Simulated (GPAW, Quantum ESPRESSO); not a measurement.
A computed O K-edge spectrum of one site in a crystal of Ir and O, with its zero at a photon energy of about 525.6 eV (raw 534.4 eV, less 8.8 eV of added terms; LDA puts this hole about 4 eV below PBE, itself good to a few eV). Method: Quantum ESPRESSO XSpectra, LDA, excited-electron core hole (neutral cell) in a small cell, dipole transitions, broadening that rises with energy, without spin-orbit coupling.

Energy from the energy zero of the input (xe0, at the border of filled and empty states); intensity scaled to a mean of 1 over the first 20 eV:

| E (eV) | intensity |
| --- | --- |
| -2.0 | 0.05 |
| -1.5 | 0.07 |
| -1.0 | 0.09 |
| -0.5 | 0.15 |
| 0.0 | 0.33 |
| 0.5 | 0.52 |
| 1.0 | 1.00 |
| 1.5 | 1.66 |
| 2.0 | 1.98 |
| 2.5 | 2.53 |
| 3.0 | 2.35 |
| 3.5 | 1.59 |
| 4.0 | 0.86 |
| 4.5 | 0.57 |
| 5.0 | 0.46 |
| 5.5 | 0.44 |
| 6.0 | 0.51 |
| 6.5 | 0.66 |
| 7.0 | 0.85 |
| 7.5 | 1.12 |
| 8.0 | 1.38 |
| 8.5 | 1.52 |
| 9.0 | 1.50 |
| 9.5 | 1.42 |
| 10.0 | 1.35 |
| 10.5 | 1.26 |
| 11.0 | 1.18 |
| 11.5 | 1.13 |
| 12.0 | 1.11 |
| 12.5 | 1.08 |
| 13.0 | 1.03 |
| 13.5 | 0.95 |
| 14.0 | 0.87 |
| 14.5 | 0.79 |
| 15.0 | 0.72 |
| 15.5 | 0.67 |
| 16.0 | 0.63 |
| 16.5 | 0.59 |
| 17.0 | 0.57 |
| 17.5 | 0.55 |
| 18.0 | 0.54 |
| 18.5 | 0.54 |
| 19.0 | 0.54 |
| 19.5 | 0.56 |
| 20.0 | 0.58 |
| 20.5 | 0.59 |
| 21.0 | 0.61 |
| 21.5 | 0.62 |
| 22.0 | 0.62 |
| 22.5 | 0.62 |
| 23.0 | 0.62 |
| 23.5 | 0.62 |
| 24.0 | 0.62 |
| 24.5 | 0.63 |
| 25.0 | 0.64 |
| 25.5 | 0.64 |
| 26.0 | 0.65 |
| 26.5 | 0.65 |
| 27.0 | 0.65 |
| 27.5 | 0.65 |
| 28.0 | 0.66 |
| 28.5 | 0.66 |
| 29.0 | 0.67 |
| 29.5 | 0.68 |
| 30.0 | 0.69 |
| 30.5 | 0.71 |
| 31.0 | 0.72 |
| 31.5 | 0.73 |
| 32.0 | 0.75 |

Question: What surroundings does the absorber have?

A K edge sees empty p states; the first features are O p mixed into the empty d states of the Ir neighbours, and the broad ones above probably into the cations' higher empty bands. It is atom 3 of IrO2 (P4_2/mnm), with 1 Ir at 1.96 Å and 2 Ir at 2.00 Å (distorted trigonal planar, site symmetry m2m). Its main maxima below 24 eV lie at 2.7 eV (2.65) and 8.7 eV (1.53). A near-edge spectrum doesn't fix the structure by itself; it is matched against candidates. The unit cell's mesh shows no gap over 0.35 eV. That is right for a metallic compound; for a small-gap or correlated insulator it would be the fault of the functional or of the assumed magnetic order, and the hole would be screened too well. The holes are only 5.5 Å apart, so the shape is probably not converged with cell size; no larger cell was run here. Lifetime broadening is put in by hand, and intensities beyond about 20 eV depend on it and on the partial waves; weight that the partial waves miss at high energy is lost. The structure is a published determination, not relaxed.

Run times and hardware (LDA, IrO2, cutoff 50 Ry), on shared hosts:

| program | run | atoms | k-mesh | core hole | hardware | wall time |
| --- | --- | --- | --- | --- | --- | --- |
| Quantum ESPRESSO's pw.x | SCF | 6 | 6×6×8 | – | 4 MPI ranks of Intel Xeon 6975P-C (Granite Rapids) | 18 s |
| Quantum ESPRESSO's pw.x | SCF | 12 | 6×6×6 | XCH | 4 MPI ranks of Intel Xeon 6975P-C (Granite Rapids) | 65 s |
| Quantum ESPRESSO's xspectra.x | a stored spectrum broadened anew | 12 | 7×7×7 | XCH | 1 thread of Intel Xeon 6975P-C (Granite Rapids) | 7 s |

Each time is that of one step. Some steps read the files of earlier runs, which need not all be listed here.

[Hosts, paths, dates, database ids (printed as entryN), source tags and the programs' standing remarks are cut or masked in the printed files.]

[Lists of maxima count a maximum above −3 eV only where it reaches 4 % of the highest in the window and stands out from its surroundings by 2 % of it (1.5 % where it reaches 55 %); shoulders and weaker maxima are passed over, and of the rest the first, up to two pre-edge ones and the few strongest are named.]

[This study's Quantum ESPRESSO runs used version 7.5.]
